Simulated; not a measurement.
**The self-interstitial Cl_i (4-fold void) in ThCl4 (I4_1/amd) at charge 0**

Aim: the structure, spin and electronic states of Cl_i (4-fold void) in ThCl4 (I4_1/amd) with charge 0. The model is a cell of 40 host atoms with 1 Cl put in.

Method: plane-wave PAW DFT, PBEsol; relaxation and single points of a defect supercell.

Most raw output is cut from this account.

## Step 1: Set-up

The cell holds 41 atoms: 8 Th and 33 Cl. Its edges and angles: a = 11.295 Å, b = 11.295 Å, c = 11.947 Å, α = 58.1°, β = 58.1°, γ = 63.9°. It derives from ThCl4 (space group I4_1/amd). Nearest the centre at fractional (0.375, 0.875, 0.396): Cl41 at 0.00 Å, Cl18 at 2.38 Å, Cl10 at 2.38 Å, Cl27 at 2.38 Å, Cl37 at 2.38 Å, Th2 at 3.23 Å, Cl34 at 3.41 Å, Cl30 at 3.41 Å.

Known beforehand: the electronic dielectric constant, (4.06, 4.06, 3.65), and the static one, (11.69, 11.69, 6.61), from a response run on this crystal (DFPT, PBEsol) at that run's own cell.

The cell's shortest repeat is 11.3 Å.

Spin is on, and the cell's moment is fixed at 1 μB.

## Step 2: Relaxing the atoms, PBEsol

Each atom starts 0.05 Å or so off its site in a random direction: a symmetric start keeps its symmetry, and would miss off-centre moves and Jahn–Teller distortions. Forces are taken at the zone centre alone. The electron count is odd, so at least one spin is unpaired; this run locks the moment at 1 μB.

q0_M1.relax/input.yaml

```yaml
crystal:
  lattice:
    - [0.0, 8.44763865, 7.49706721]
    - [8.44763865, 0.0, 7.49706721]
    - [8.44763865, 8.44763865, 0.0]
  atoms:
    - { symbol: Th, position: [0.125, 0.625, 0.875] }
    - { symbol: Th, position: [0.375, 0.875, 0.125] }
    - { symbol: Th, position: [0.625, 0.125, 0.375] }
    - { symbol: Th, position: [0.875, 0.375, 0.625] }
    - { symbol: Th, position: [0.0, 0.0, 0.0] }
    - { symbol: Th, position: [0.25, 0.25, 0.25] }
    - { symbol: Th, position: [0.5, 0.5, 0.5] }
    - { symbol: Th, position: [0.75, 0.75, 0.75] }
[... 28 atom lines left out ...]
    - { symbol: Cl, position: [0.18118994, 0.99567919, 0.31881006] }
    - { symbol: Cl, position: [0.43118994, 0.24567919, 0.56881006] }
    - { symbol: Cl, position: [0.68118994, 0.49567919, 0.81881006] }
    - { symbol: Cl, position: [0.93118994, 0.74567919, 0.06881006] }
  supercell: [1, 1, 1]
  defects:
    - { interstitial: { symbol: Cl, position: [0.375, 0.875, 0.395513] } }
basis:
  ecutwfc: 420
  xc_grid: 2
hamiltonian:
  xc: pbesol
kpoints:
  mp_grid: { grid: [1, 1, 1] }
magnetization:
  spin_polarized: true
  initial_magnetization: 1
  spin_locking: { lock_magnetization: hard }
scf:
  occupations: { method: fixed }
  max_iter: 60
output:
  forces: true
  charged_corrections: { epsilon: [4.06, 4.06, 3.65], static_epsilon: [11.69, 11.69, 6.61] }
relax:
  f_tol: 0.03
  max_steps: 80
  random_displacement: { amplitude: 0.05, seed: 2071 }
checkpoint:
  write: "../q0_M1.relax.run"
  compress: false
  write_wavefunctions: true
  write_every: 100000
```

Command:

```console
dft run input.yaml --threads 4 --pin off --max-ram 7536MiB --backend cpu --events-out ev --progress --plain --runs-dir out
```

Run time: 2.1 min. Hardware: 4 threads of Arm Neoverse V1, shared host; peak memory 1.7 GiB; 8.4 min of CPU time.

Step by step:

```csv
step,energy less that of the first step (eV),largest force component (eV/Å)
1,0.0000,3.4202
2,-2.2291,2.1730
3,-3.5311,1.1133
4,-3.9968,0.6670
5,-4.2181,0.2201
6,-4.3058,0.3791
7,-4.3911,0.3147
8,-4.4561,0.1934
9,-4.4863,0.0872
10,-4.4964,0.0434
11,-4.4991,0.0157
12,-4.5003,0.0357
13,-4.5006,0.0164
```

The atoms that moved most (Å, from the sites as typed, ahead of the random displacement, the mean shift of all atoms taken out):

```csv
atom,dx,dy,dz,length
Cl37,-0.027,-1.212,0.171,1.225
Cl41,0.344,-0.949,-0.355,1.071
Cl10,0.493,0.085,0.111,0.512
Cl33,0.483,0.026,0.106,0.496
Cl22,-0.254,0.059,-0.017,0.261
Cl27,-0.250,0.055,-0.016,0.257
Cl38,0.046,0.210,0.052,0.221
Cl23,-0.190,0.048,-0.027,0.197
```

The largest force component ends at 0.0164 eV/Å, within the tolerance of 0.03 eV/Å. The energy fell by 4.50 eV, counted from the randomly displaced start.

Neighbours of Cl41 at the end:

```csv
atom,distance (Å)
Cl37,2.548
Th2,2.906
Th6,2.969
Cl10,3.090
Cl18,3.097
Cl30,3.255
Cl27,3.313
Cl21,3.315
```

## Step 3: Levels and charges at this geometry

This run also reports how far each state near the gap is spread, and the spin density at the nuclei.

q0_M1.point/input.yaml

```yaml
crystal:
  checkpoint: "../q0_M1.relax.run"
  host: checkpoint
basis:
  ecutwfc: 420
  xc_grid: 2
hamiltonian:
  xc: pbesol
kpoints:
  mp_grid: { grid: [1, 1, 1] }
magnetization:
  spin_polarized: true
  initial_magnetization: 1
  spin_locking: { lock_magnetization: hard }
scf:
  occupations: { method: fermi_dirac, width: 0.01 }
  max_iter: 60
output:
  forces: true
  eigenvalues: true
  charged_corrections:
    epsilon: [4.06, 4.06, 3.65]
    static_epsilon: [11.69, 11.69, 6.61]
    defect_position: [0.375, 0.875, 0.395513]
  eigenstates: { localisation: true }
  populations: true
  efg: {}
checkpoint:
  read: "../q0_M1.relax.run"
  write: "../q0_M1.point.run"
  compress: false
  write_wavefunctions: false
  write_every: 100000
```

The job ended after 16 s (4 threads; peak memory 1.6 GiB).

States next to the filling edge at the first k-point, on the run's own zero (eigenstates.tsv). The participation number counts the atoms that a state is spread over, of 41; bands count from 0.

```csv
spin,band,energy (eV),occupation,participation,largest share on,share
down,157,3.991,1.00,20.6,Cl30,0.11
down,158,4.047,1.00,23.3,Cl32,0.09
down,159,4.086,1.00,21.8,Cl13,0.07
down,160,4.097,1.00,18.2,Cl27,0.09
down,161,4.170,1.00,17.0,Cl10,0.09
down,162,4.412,1.00,32.6,Cl39,0.04
down,163,5.240,0.00,3.1,Cl37,0.40
down,164,8.104,0.00,7.0,Th6,0.26
down,165,8.138,0.00,7.8,Th2,0.21
down,166,8.146,0.00,6.8,Th2,0.31
down,167,8.149,0.00,8.6,Th6,0.22
up,158,4.037,1.00,22.5,Cl32,0.10
up,159,4.080,1.00,22.1,Cl13,0.07
up,160,4.085,1.00,19.3,Cl27,0.09
up,161,4.159,1.00,17.6,Cl10,0.09
up,162,4.405,1.00,32.3,Cl39,0.04
up,163,4.556,1.00,4.1,Cl37,0.34
up,164,8.103,0.00,7.0,Th6,0.26
up,165,8.137,0.00,7.9,Th2,0.21
up,166,8.145,0.00,6.8,Th2,0.31
up,167,8.148,0.00,8.5,Th6,0.22
up,168,8.165,0.00,8.0,Th2,0.26
```

Under PBEsol at the zone centre alone, the highest filled state is spin up, spread over 4 of 41 atoms, and the lowest empty one, 0.68 eV above it, is spin down, spread over 3 of 41 atoms.

Löwdin populations of the atoms near the centre, and their excess over far atoms of the same element, which can also hold differences between inequivalent host sites (the log counts sites from 0):

```csv
atom,distance from the centre (Å),electrons,excess
Cl41,1.06,7.026,-0.134
Cl18,2.41,7.166,0.006
Cl27,2.63,7.163,0.003
Cl10,2.86,7.155,-0.005
Th2,3.16,11.249,0.029
Cl30,3.38,7.160,0.000
Cl34,3.42,7.169,0.009
Th6,3.44,11.241,0.021
```

The largest moments in the atoms' spheres: Cl37 0.36, Cl41 0.36, Cl20 0.05, Cl18 0.05, Cl10 0.01, Cl33 0.01 μB.

Contact couplings A = (2/3) μ0 ge μB gN μN ρs / (2S h), for each element's most abundant magnetic isotope:

```csv
atom,isotope,distance from the centre (Å),contact spin density (e/Å³),A (MHz)
Cl41,35Cl,1.06,0.362,23.5
Cl37,35Cl,3.52,0.362,23.5
Cl20,35Cl,6.54,0.158,10.2
Cl18,35Cl,2.41,0.150,9.8
Th2,229Th,3.16,-0.346,-7.4
Th6,229Th,3.44,-0.275,-5.9
Cl10,35Cl,2.86,0.0409,2.7
Cl33,35Cl,5.65,0.0380,2.5
Th5,229Th,6.42,-0.0509,-1.1
Cl27,35Cl,2.63,0.0162,1.1
```

## Step 4: One more run at this charge

The first relaxation is repeated from another random start, with a change in its input.

q0_M1.try1/input.yaml

```yaml
crystal:
  lattice:
    - [0.0, 8.44763865, 7.49706721]
    - [8.44763865, 0.0, 7.49706721]
    - [8.44763865, 8.44763865, 0.0]
  atoms:
    - { symbol: Th, position: [0.125, 0.625, 0.875] }
    - { symbol: Th, position: [0.375, 0.875, 0.125] }
[... 3 atom lines left out ...]
    - { symbol: Th, position: [0.25, 0.25, 0.25] }
    - { symbol: Th, position: [0.5, 0.5, 0.5] }
[... 2 atom lines left out ...]
    - { symbol: Cl, position: [0.37067919, 0.05618994, 0.44381006] }
[... 4 atom lines left out ...]
    - { symbol: Cl, position: [0.74567919, 0.93118994, 0.25432081] }
[... 2 atom lines left out ...]
    - { symbol: Cl, position: [0.37932081, 0.69381006, 0.62067919] }
[... 2 atom lines left out ...]
    - { symbol: Cl, position: [0.00432081, 0.81881006, 0.68118994] }
[... 5 atom lines left out ...]
    - { symbol: Cl, position: [0.56881006, 0.75432081, 0.24567919] }
[... 2 atom lines left out ...]
    - { symbol: Cl, position: [0.44381006, 0.12932081, 0.05618994] }
[... 3 atom lines left out ...]
    - { symbol: Cl, position: [0.30618994, 0.62067919, 0.37932081] }
[... 2 atom lines left out ...]
    - { symbol: Cl, position: [0.18118994, 0.99567919, 0.31881006] }
[... 3 atom lines left out ...]
    - { symbol: Cl, position: [0.375, 0.875, 0.395513] }
  host:
    repeats: [1, 1, 1]
    atoms:
      - { symbol: Th, position: [0.125, 0.625, 0.875] }
      - { symbol: Th, position: [0.375, 0.875, 0.125] }
      # ... 38 more atoms of the perfect host
basis:
  ecutwfc: 420
  xc_grid: 2
hamiltonian:
  xc: pbesol
kpoints:
  mp_grid: { grid: [1, 1, 1] }
magnetization:
  spin_polarized: true
  initial_magnetization: 1
  spin_locking: { lock_magnetization: hard }
scf:
  occupations: { method: fixed }
  max_iter: 60
output:
  forces: true
  charged_corrections:
    epsilon: [4.06, 4.06, 3.65]
    static_epsilon: [11.69, 11.69, 6.61]
    defect_position: [0.375, 0.875, 0.395513]
relax:
  f_tol: 0.03
  max_steps: 40
  random_displacement: { amplitude: 0.05, seed: 2171 }
  constraints:
    - { sites: [0, 2, 3, 4, 7, 8, 10, 11, 12, 13, 16, 18, 19, 21, 22, 24, 25, 27, 30, 31, 32, 35, 37, 38, 39], fix: xyz }
```

It took 94 s on 4 threads; peak memory 1.6 GiB; 6.1 min of CPU time.

The run converged with other settings, drawn as a test and not checked for convergence; the results below rest on the first set.

What was changed: neighbours alone relax (within 4.5 A).

Its energy stands 0.189 eV above that of the sound run.

## Step 5: Results

```json
{
  "charge": "0",
  "total moment": "1.00 μB, locked in the input",
  "energy gained in the first finished relaxation of this state as set up": "4.50 eV, from the start as set up",
  "largest displacement from the places given at the start": "1.22 Å",
  "neighbours of Cl41": "Cl 2.55, Th 2.91, Th 2.97, Cl 3.09, Cl 3.10, Cl 3.25, Cl 3.31 Å",
  "highest filled state at the first k-point": "spin up, spread over 4 of 41 atoms",
  "lowest empty state at the first k-point": "0.68 eV above it, spin down, spread over 3 of 41 atoms",
  "largest moment in an atom's sphere": "0.36 μB on Cl37; 1 other comes within a tenth of that",
  "largest contact hyperfine coupling": "24 MHz (35Cl, Cl41)"
}
```

At charge 0 the cell relaxes by 4.50 eV from its start (a figure that depends in part on that start) in its first finished relaxation; after the last one (PBEsol) atoms stand up to 1.22 Å from the places given at the start; at the first k-point the highest filled state is spread over 4 of 41 atoms and the lowest empty one lies 0.68 eV above it. The energy fell by 4.501 eV from the randomly displaced start; against the sites as typed, Cl37 ends farthest off, by 1.22 Å, once the mean shift is taken out. Cl41 ends 1.06 Å from where it was put, so the defect's name tells the start alone. What this leaves open: sampling at the zone centre alone can move energies of charged and open-shell states by tenths of an eV or more in cells of this size; PBEsol makes the gap too small and tends to spread out bound carriers; spin–orbit coupling, which can matter with heavy atoms, is left out.

[Logs are printed without paths, hosts, clocks, repeated set-up lines and the standing remarks that a program may print on its own settings, such as how far it seeks lower states.]

[Hosts, paths, dates, database ids (printed as entryN), source tags and the programs' standing remarks are cut or masked in the printed files.]

[A defect's name tells the site on which it was built; relaxed atoms can leave that site.]

[For some hosts the program warned that the k-mesh of the response run may be too coarse for force constants and the static dielectric constant; such warnings are not shown here.]
